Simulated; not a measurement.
# Te_O (−1) in a 72-atom cell of ZnO (P6_3mc), part 2 of 2

One charge state (−1) of a substitutional impurity in ZnO (P6_3mc), run in a cell of 72 host atoms with 1 O taken out and 1 Te put in.

Plane-wave PAW DFT, r2SCAN; relaxation and single points of a defect supercell at fixed charge in a uniform background.

So far: Starting point; Relaxing the atoms, r2SCAN.

**3. Levels and charges at this geometry**

Level of this step: plane-wave PAW DFT, r2SCAN; single point of a charged defect supercell on the structure relaxed with r2SCAN; PAW set soft_1.

The relaxed structure is kept and the sampling changed to a 2×2×2 shifted mesh. This run also reports how far each state near the gap is spread, and the spin density at the nuclei.

The sampling is now a 2×2×2 shifted mesh.

File qm1_M1.point/input.yaml:

```yaml
crystal:
  checkpoint: "../qm1_M1.relax.run"
  host: checkpoint
total_charge: -1
basis:
  ecutwfc: 500
  xc_grid: 2
hamiltonian:
  xc: r2scan
  pseudopotentials: { kind: paw, paw: { folder: soft_1 } }
kpoints:
  mp_grid: { grid: [2, 2, 2], shift: [0.5, 0.5, 0.5] }
magnetization:
  spin_polarized: true
  initial_magnetization: 1
  spin_locking: { lock_magnetization: hard }
scf:
  occupations: { method: fermi_dirac, width: 0.01 }
  max_iter: 80
output:
  forces: true
  eigenvalues: true
  charged_corrections:
    epsilon: [5.3, 5.3, 5.34]
    static_epsilon: [10.07, 10.07, 10.93]
    defect_position: [0.555556, 0.444444, 0.439946]
  eigenstates: { localisation: true }
  populations: true
  efg: {}
  band_densities: [{ bands: [v1, v1] }, { bands: [c1, c1] }]
  write_density: true
  write_potential: true
  volumetric_format: npy
checkpoint:
  read: "../qm1_M1.relax.run"
  write: "../qm1_M1.point.run"
  compress: false
  write_wavefunctions: false
  write_every: 100000
```

Command:

```console
dft run input.yaml --threads 4 --pin off --max-ram 15073MiB --backend cpu --events-out ev --progress --plain --runs-dir out
```

Numbers of over 12 decimals in the logs are rounded to 6 here.

Output:

```text
[...]
crystal.checkpoint: the structure is that of <dir>, a `relax` run, at its step 9: its result, under r2scan at a charge of -1 e; 72 atoms read, 0 with a starting moment; crystal.structure_sha256 for this input is
Te: output.efg is read without spin–orbit coupling, which moves field gradients at and beside such atoms by some per cent and up to a factor of two; PAW files take it under magnetization.noncollinear and magnetization.spin_orbit
[...]
Crystal: 72 atoms, lattice volume = 850.248 Å³
Basis set: ecut = 500 eV, 21561 PW (Γ), exchange–correlation on 144×144×160 points (8 copies of the dense FFT grid, shifted against one another)
Bands: 402, of which v1, the nominal top of the filled ones, is band 330 counted from 1 (329 counted from 0)
Symmetry: 1 space group operations
[...]
k-points: 4 of 8 (time reversal used)
[...]
Stability of the state it starts from, as read at its close in the collinear treatment: not read, because the mixer in use, unlike msr1, does not test its closes by its own steps (another_mixer); its run was given moments
Starting moments: Σ|m| = 1 μB on 72 of 72 sites; this step starts from the density that it was given
[...]
SCF iter  10: F=-146631.760146 eV  HF=-146631.760146 eV  |F-HF|=2.56e-9  |Δ(HF+E_count)|=   7.04e-9  Δρ=9.98e-7 (↑9.64e-7 ↓9.98e-7)  dr2=2.17e-8  dr2_τ=2.80e-10  dr2_m=2.13e-10  M=1.000 μB ∫|m|=1.030 μB  ethr=9.36e-12  ⟨swp⟩=7.0  Hψ=16426  notcnv=0
SCF 1 converged in 10 iterations: F = -146631.760146 eV  dr2 = 2.17e-8
[...]
this state was not tested for a lower state beside it, because the mixer in use, unlike msr1, does not test its closes by its own steps (another_mixer; see scf.mixing.algorithm and scf.lower_state_search)
SCF converged after 10 iterations
Magnetization: 1.0000 μB (330.0000 up, 329.0000 down)
Absolute magnetization: 1.0436 μB (∫|ρ↑−ρ↓|, with the PAW one-centre terms)
[...]
Per-site moments (μB) at R_I (Å): [(0.00200882, 0.809904), (0.00198331, 0.808568), (0.00818523, 0.794892), [... 69 left out ...]
Free energy (F): -146631.760146 eV
[...]
Internal energy: -146631.760146 eV  (E = F + TS)
E sigma→0 (E₀):  -146631.760146 eV
Fermi energy:    9.713270 (↑ 10.369394, ↓ 8.651838) eV
[...]
--- Forces (eV/Å), atoms counted from 1 ---
  atom   1  Zn    -0.00726178     0.01065183     0.00654829
  atom   2  Zn     0.00886311    -0.00613704     0.01123611
  atom   3  O     -0.01280604    -0.01493050     0.00628577
  [... 23 atoms left out ...]
  atom  27  O     -0.01168774    -0.00703729     0.00210586
  [... 2 atoms left out ...]
  atom  30  Zn     0.00873292     0.00661581     0.00529943
  [... 2 atoms left out ...]
  atom  33  Zn    -0.00605485     0.00554508    -0.00496143
  [... 1 atom left out ...]
  atom  35  Te    -0.01086457    -0.01032102    -0.00819233
  [... 1 atom left out ...]
  atom  37  Zn     0.00197564     0.00652550     0.00609820
  atom  38  Zn     0.01010211    -0.00652526     0.00680309
  [... 20 atoms left out ...]
  atom  59  O     -0.00092135     0.01123313    -0.00338335
  [... 2 atoms left out ...]
  atom  62  Zn     0.00242162    -0.00885374     0.00349213
  [... 4 atoms left out ...]
  atom  67  O      0.00192934     0.02009188    -0.00571209
  [... 5 atoms left out ...]
  max |Σ_I F_I| component: 5.74e-4 eV/Å
--- PAW observables at the nuclei: V_zz in 10²¹ V/m², potentials from the cell's mean, atoms counted from 1 ---
  [... 4 lines on atoms farther from the defect left out ...]
  atom   3  O  V_zz =    -3.511293   η = 0.7392   by run symmetry: allowed
            electrostatic potential = -624.521954 V   contact ρ = 2155.671247 e/Å³   contact ρ_s (e/Å³): all electrons +0.356398, valence +0.353113
  [... 46 lines on atoms farther from the defect left out ...]
  atom  27  O  V_zz =    -3.414726   η = 0.7471   by run symmetry: allowed
[...]
atom  30  Zn V_zz =    +4.434533   η = 0.0301   by run symmetry: allowed
[...]
atom  33  Zn V_zz =    +5.761242   η = 0.0246   by run symmetry: allowed
[...]
atom  35  Te V_zz =    +5.445454   η = 0.2741   by run symmetry: allowed
[...]
atom  37  Zn V_zz =    +2.856569   η = 0.0279   by run symmetry: allowed
[...]
atom  38  Zn V_zz =    +4.541281   η = 0.0349   by run symmetry: allowed
[...]
atom  59  O  V_zz =    -3.437483   η = 0.7532   by run symmetry: allowed
[...]
atom  62  Zn V_zz =    +4.487350   η = 0.0227   by run symmetry: allowed
[...]
atom  67  O  V_zz =    -3.523602   η = 0.7462   by run symmetry: allowed
[...]
F Makov-Payne    = n/a  (the rows are of the electrons' constant alone; dft place-levels tells what screens the charge)
[...]
--- Band table (eV; the first three rows and the last of 8) ---
[...]
[... further k-points left out ...]
--- Löwdin populations: 72 sites ---
  site symbol       q [e]    m [muB]
     0     Zn     10.5307     0.0133
     1     Zn     10.5328     0.0163
     2      O      7.3227     0.0091
  [... 23 atoms left out ...]
    26      O      7.3227     0.0103
  [... 2 atoms left out ...]
    29     Zn     10.5994     0.0122
  [... 2 atoms left out ...]
    32     Zn     10.5821     0.0097
  [... 1 atom left out ...]
    34     Te     17.0569     0.0271
  [... 1 atom left out ...]
    36     Zn     10.5445     0.0189
    37     Zn     10.6007     0.0132
  [... 20 atoms left out ...]
    58      O      7.3227     0.0103
  [... 2 atoms left out ...]
    61     Zn     10.5991     0.0122
  [... 4 atoms left out ...]
    66      O      7.3226     0.0091
  [... 5 atoms left out ...]
  spilling = 0.009255 (of n_electrons = 659.000000)
--- Band densities, each state counted as filled ---
  window                                       electrons  max residual (eV)  cut levels
  bands: [v1, v1]                    1.000000 + 1.000000             1.2e-4           0
  bands: [c1, c1]                    1.000000 + 1.000000             1.1e-4           0
```

The job ended after 9.6 min (4 threads of Arm Neoverse V1, shared host; peak memory 8.4 GiB; 36 min of CPU time).

Under r2SCAN at a 2×2×2 shifted mesh the largest force component on this structure is 0.03 eV/Å.

From eigenstates.tsv, first k-point; energies on the run's zero. The participation number counts the atoms that a state is spread over, of 72; bands count from 0.

```csv
spin,band,energy (eV),occupation,participation,largest share on,share
down,323,6.898,1.00,51.4,O44,0.04
down,324,7.015,1.00,55.2,O20,0.03
down,325,7.072,1.00,53.5,O52,0.04
down,326,7.515,1.00,7.5,Te35,0.33
down,327,7.606,1.00,7.9,Te35,0.31
down,328,7.733,1.00,7.4,Te35,0.32
down,329,10.031,0.00,70.1,O48,0.02
down,330,10.846,0.00,59.3,O48,0.03
down,331,10.957,0.00,57.2,Zn37,0.03
down,332,11.197,0.00,67.2,O23,0.02
down,333,11.743,0.00,58.7,O52,0.03
up,324,6.998,1.00,55.2,O20,0.03
up,325,7.056,1.00,53.4,O52,0.04
up,326,7.496,1.00,7.5,Te35,0.33
up,327,7.588,1.00,7.9,Te35,0.31
up,328,7.715,1.00,7.3,Te35,0.32
up,329,9.985,1.00,70.0,O48,0.02
up,330,10.798,0.00,59.1,O48,0.03
up,331,10.913,0.00,57.2,Zn37,0.03
up,332,11.154,0.00,67.0,O23,0.02
up,333,11.701,0.00,58.6,O52,0.03
up,334,11.857,0.00,58.4,O39,0.03
```

Löwdin populations of the atoms near the centre, and their excess over far atoms of the same element, which can also hold differences between inequivalent host sites (the log counts sites from 0):

```csv
atom,distance from the centre (Å),electrons,excess
Te35,0.12,17.057,-
Zn30,2.41,10.599,0.064
Zn38,2.41,10.601,0.065
Zn62,2.41,10.599,0.064
Zn33,2.62,10.582,0.047
Zn37,3.18,10.544,0.009
O3,3.31,7.323,-0.004
O27,3.31,7.323,-0.004
```

The atoms' spheres hold 0.43 of the 1 μB, none over 0.02 μB.

Contact couplings A = (2/3) μ0 ge μB gN μN ρs / (2S h), for each element's most abundant magnetic isotope:

```csv
atom,isotope,distance from the centre (Å),contact spin density (e/Å³),A (MHz)
Te35,125Te,0.12,1.79,-376.9
O24,17O,5.59,0.607,-54.5
O16,17O,5.59,0.596,-53.5
O48,17O,5.59,0.593,-53.3
O19,17O,5.60,0.575,-51.7
O23,17O,7.63,0.515,-46.2
O39,17O,5.21,0.514,-46.2
O8,17O,4.55,0.512,-46.0
O72,17O,4.55,0.509,-45.7
O40,17O,3.38,0.496,-44.5
```

Spin density in the ac plane at fractional y = 0.444, through the centre, with atoms of Zn and O and Te within 0.45 Å of it.

Ten even steps from '0' (-0.22 × 1e-2 e/Å³) to '9' (2.27 × 1e-2 e/Å³), each cell a mean:
```
111014521111014521111113531
011027831111027941111115851
111012210111112310111101210
111110011111111111111110001
111110011111111111111111011
111110001111110001111110001
111110001001110001110110001
000111111001111111100111111
101111111100111111101111111
111111111111000000011111111
111111111110011110011111111
111001100100111111100001110
010026520001111111110013651
000027620001111011110013751
000011110001111111100001110
111111111100111111100111111
111111011110011111001111111
111110001110110011001110001
000110001100110001001110001
000111111000111111100111111
101111111001111111100011111
111111111111111111111111111
111111111111111111111111111
111101101111101101111101101
```
Columns run along a (9.7 Å), rows up along c (10.4 Å). Atoms in or near the plane, at fractional coordinates: Zn at (0.23, 0.25), O at (0.21, 0.44), Zn at (0.21, 0.75), O at (0.21, 0.94), Zn at (0.56, 0.19), Te at (0.56, 0.43), Zn at (0.56, 0.74), O at (0.56, 0.94), Zn at (0.89, 0.25), O at (0.90, 0.44), Zn at (0.89, 0.75), O at (0.89, 0.94).

Electrostatic potential energy in the ac plane at fractional y = 0.444, through the centre, with atoms of Zn and O and Te within 0.45 Å of it. With pseudopotentials it is smooth inside the atoms' cores, unlike the true potential.

Ten even steps from '0' (-52 eV) to '9' (12 eV), each cell a mean:
```
988973369988974359988984348
999963259999973248999973248
999986689999996579999996579
999998789999998899999998789
999852248999974358999963237
999730026999830016999840005
999841037999840026999951026
999986679999975468999986568
999999999999999999999999999
999999999999999999999999999
999999999999999999999999999
988998899999975568999998889
989963369999756755899984348
999962259999659985899983238
999986589999756755899997579
999998889999975568999998889
999973247999998899999963248
999840015999986579999830016
999851026999841027999840027
999986568999830016999986579
999999999999963248999999999
999999999999998889999999999
999999999999999999999999999
988998899989998899988999899
```
Columns run along a (9.7 Å; values clipped at the 3rd and 97th percentile), rows up along c (10.4 Å). Atoms in or near the plane, at fractional coordinates: Zn at (0.23, 0.25), O at (0.21, 0.44), Zn at (0.21, 0.75), O at (0.21, 0.94), Zn at (0.56, 0.19), Te at (0.56, 0.43), Zn at (0.56, 0.74), O at (0.56, 0.94), Zn at (0.89, 0.25), O at (0.90, 0.44), Zn at (0.89, 0.75), O at (0.89, 0.94).

Valence density in the ac plane at fractional y = 0.444, through the centre, with atoms of Zn and O and Te within 0.45 Å of it. It is the smooth field of the valence electrons, not physical close to the nuclei.

Values in e/Å³, 13 rows by 16 columns, each cell a mean:
```
 0  0  1  6  3  0  0  1  4  5  1  0  0  2  6  2
 0  0  1  2  1  0  0  0  1  2  0  0  0  1  2  1
 0  0  1  8  2  0  0  0  3  4  0  0  0  2  9  1
 0  0  1 13  3  0  0  0 10 12  1  0  0  2 14  2
 0  0  0  0  0  0  0  0  0  0  0  0  0  0  0  0
 0  0  0  0  0  0  0  0  0  0  0  0  0  0  0  0
 0  0  1  3  1  0  0  1  3  3  1  0  0  1  3  1
 0  0  1  5  2  0  0  1  8  9  1  0  0  2  5  2
 0  0  0  1  1  0  0  0  1  1  0  0  0  0  1  0
 0  0  1 17  7  0  0  0  1  2  0  0  0  5 19  1
 0  0  0  2  1  0  0  1 11 14  1  0  0  1  3  0
 0  0  0  0  0  0  0  0  1  1  0  0  0  0  0  0
 0  0  0  1  0  0  0  0  0  1  0  0  0  0  1  0
```
Columns run along a (9.7 Å), rows up along c (10.4 Å). Atoms in or near the plane, at fractional coordinates: Zn at (0.23, 0.25), O at (0.21, 0.44), Zn at (0.21, 0.75), O at (0.21, 0.94), Zn at (0.56, 0.19), Te at (0.56, 0.43), Zn at (0.56, 0.74), O at (0.56, 0.94), Zn at (0.89, 0.25), O at (0.90, 0.44), Zn at (0.89, 0.75), O at (0.89, 0.94).

From the caveats of place-levels on the r2SCAN run of this state at a 2×2×2 shifted mesh, each cut to its opening words:

- charge −1 (1 μB): it parts from the run at its places by a charge that spreads by about 3.2 Å along one vector (1.5 Å or more is wide), by its potential at epsilon [5.3, 5.3, [...]
- charge −1 (1 μB): a band-filling correction moves a carrier to the host's band edge, which changes its energy by -1.280 eV
- charge −1 (1 μB): its displacements don't fall off away from the defect: farther atoms stand 0.05 Å off the host's places
- charge −1 (1 μB): its moments are held at its close (magnetization.spin_locking), by a field of 0.272 eV a Bohr magneton, and its energy and levels are of the state that this [...]
- charge −1 (1 μB): flagged: stability check not made

**4. Summary of results**

| Property | Result |
| --- | --- |
| charge | −1 |
| total moment | 1.00 μB, locked in the input |
| energy gained in the first finished relaxation of this state as set up | 9.57 eV, from the randomly displaced start |
| largest displacement from the ideal sites | 0.64 Å |
| neighbours of Te35 | Zn 2.45, Zn 2.45, Zn 2.45, Zn 2.50, Zn 3.30, O 3.31, O 3.31, O 3.31, O 3.32, O 3.32, O 3.32, O 3.32, O 3.32, O 3.32 Å |
| move of Te35 off its site | 0.12 Å |
| states at the filling edge | highest filled above lowest empty |

**Reading.** At charge −1 the cell relaxes by 9.57 eV from its start (a figure that depends in part on that start) in its first finished relaxation; after the last one (r2SCAN) atoms stand up to 0.64 Å from the ideal sites. place-levels (r2SCAN) holds charge −1 at 1 μB, and puts (0/−1) at 1.26 eV (with band filling) above the valence top, with a gap of 1.23 eV. The energy fell by 9.570 eV from the randomly displaced start; against the sites as typed, Zn33 ends farthest off, by 0.64 Å. Against a neutral run at the same places, place-levels reads the difference in charge as wide (3.15 Å where it is widest against the cell, wide from 1.46 Å); the carrier so read can be that of either run. Under r2SCAN at a 2×2×2 shifted mesh, the highest filled level lies above the lowest empty one, over k-points or spin channels, under a smearing of 0.01 eV. Under r2SCAN at a 2×2×2 shifted mesh, the place-levels run that reads this state adds a band-filling term of -1.28 eV, which it does where it finds carriers beyond a band edge of the host. Under r2SCAN the spin or a carrier reads as spread out; as far as it is, those hyperfine couplings shrink as the cell grows and aren't those of a centre alone. Limits: r2SCAN makes the gap too small and tends to spread out bound carriers; spin–orbit coupling, which can matter with heavy atoms, is left out.

[Logs are printed without paths, hosts, clocks, repeated set-up lines and the standing remarks that a program may print on its own settings, such as how far it seeks lower states.]

[Hosts, paths, dates, database ids (printed as entryN), source tags and the programs' standing remarks are cut or masked in the printed files.]

[A defect's name tells the site on which it was built; relaxed atoms can leave that site.]

[For some hosts the program warned that the k-mesh of the response run may be too coarse for force constants and the static dielectric constant; such warnings are not shown here.]
